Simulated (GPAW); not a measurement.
Consider Al4C3 (R-3m).

```cif
data_structure
_symmetry_space_group_name_H-M 'P 1'
_symmetry_Int_Tables_number 1
_cell_length_a 8.5456
_cell_length_b 8.5456
_cell_length_c 8.5456
_cell_angle_alpha 22.464
_cell_angle_beta 22.464
_cell_angle_gamma 22.464
_cell_volume 79.92
loop_
_atom_site_label
_atom_site_type_symbol
_atom_site_fract_x
_atom_site_fract_y
_atom_site_fract_z
_atom_site_occupancy
Al1 Al 0.70700 0.70700 0.70700 1
Al2 Al 0.29300 0.29300 0.29300 1
Al3 Al 0.87200 0.87200 0.87200 1
Al4 Al 0.12800 0.12800 0.12800 1
C5 C 0.00000 0.00000 0.00000 1
C6 C 0.78300 0.78300 0.78300 1
C7 C 0.21700 0.21700 0.21700 1
```

Absorber: atom 1, with 1 C at 1.90 Å and 3 C at 2.17 Å (distorted tetrahedral, site symmetry 3m). Method: GPAW, LDA, full core hole (charged cell), 28-atom cell with 6.7 Å between holes, 3×3×3 k points, dipole transitions, Gaussian full width 0.9 eV up to 4 eV, rising linearly to 3.5 eV at 25 eV.

The database entry behind the starting cell is an old determination (1934), so it need not match the best structure at ambient conditions.

Q: Where do the maxima of the Al K edge fall?

Main maxima up to 24 eV above the zero (height): 2.4 eV (1.30), 5.0 eV (1.85), 7.2 eV (1.30) and 15.5 eV (0.98). A K edge sees empty p states on the absorber. The total-energy difference plus the lowest empty eigenvalue puts the zero at 1564.71 eV. One term is added: -13.88 eV, since the hole is spin-paired here and a spin-polarised one costs that much less in the free atom (computed apart). The photon energy is then 1550.83 eV. The tabulated edge of the element is 1559 eV. The functional and the charged cell's background leave an error in such absolute values: in the free atom LDA prices this hole 7.2 eV below PBE (computed apart), and PBE is itself good to a few eV.

The Al K spectrum (energy from the lowest empty level; intensity scaled to a mean of 1 over the first 20 eV; polarised curves are means over the symmetry-equivalent atoms):

```
E (eV)  isotropic  ε ⊥ c  ε ∥ c
  -2.0       0.00   0.00   0.00
  -1.0       0.00   0.00   0.00
   0.0       0.21   0.18   0.25
   1.0       0.93   1.13   0.52
   2.0       1.17   1.50   0.50
   3.0       1.08   1.23   0.77
   4.0       1.44   1.79   0.74
   5.0       1.85   2.22   1.13
   6.0       1.09   0.81   1.65
   7.0       1.29   1.06   1.75
   8.0       1.17   1.16   1.18
   9.0       1.07   1.12   0.99
  10.0       1.03   1.15   0.79
  11.0       0.83   0.87   0.75
  12.0       0.67   0.64   0.73
  13.0       0.73   0.65   0.90
  14.0       0.86   0.72   1.15
  15.0       0.96   0.75   1.38
  16.0       0.97   0.71   1.49
  17.0       0.87   0.67   1.27
  18.0       0.75   0.65   0.97
  19.0       0.66   0.61   0.78
  20.0       0.60   0.57   0.66
  21.0       0.57   0.55   0.61
  22.0       0.58   0.57   0.60
  23.0       0.60   0.61   0.59
  24.0       0.60   0.62   0.55
  25.0       0.57   0.61   0.51
  26.0       0.54   0.58   0.47
  27.0       0.51   0.56   0.41
  28.0       0.49   0.56   0.36
```

The crystal has 2 inequivalent Al sites and not all are shown here, while a measurement adds them all. The mesh is coarse (0.37 Å⁻¹ between points), so small maxima may be mesh ripples. The structure is a published determination, not relaxed.

Wall times of the underlying runs (GPAW, LDA, Al4C3, cutoff 430 eV), all on 4 MPI ranks of Arm Neoverse V2, shared host:

| run | atoms | k-mesh | spectrum's k-mesh | empty bands | core hole | wall time |
| --- | --- | --- | --- | --- | --- | --- |
| SCF | 7 | 9×9×9 | – | – | – | 2.3 min |
| core-level spectrum | 28 | 3×3×3 | 3×3×3 | 192 | FCH | 4.3 min |

[Banner, clock and machine lines of the logs are left out without a mark of their own.]

[Logs are printed without paths, hosts, clocks, repeated set-up lines and the standing remarks that a program may print on its own settings, such as how far it seeks lower states.]

[Hosts, paths, dates, database ids (printed as entryN), source tags and the programs' standing remarks are cut or masked in the printed files.]

[Lists of maxima count a maximum above −3 eV only where it reaches 4 % of the highest in the window and stands out from its surroundings by 2 % of it (1.5 % where it reaches 55 %); shoulders and weaker maxima are passed over, and of the rest the first, up to two pre-edge ones and the few strongest are named.]
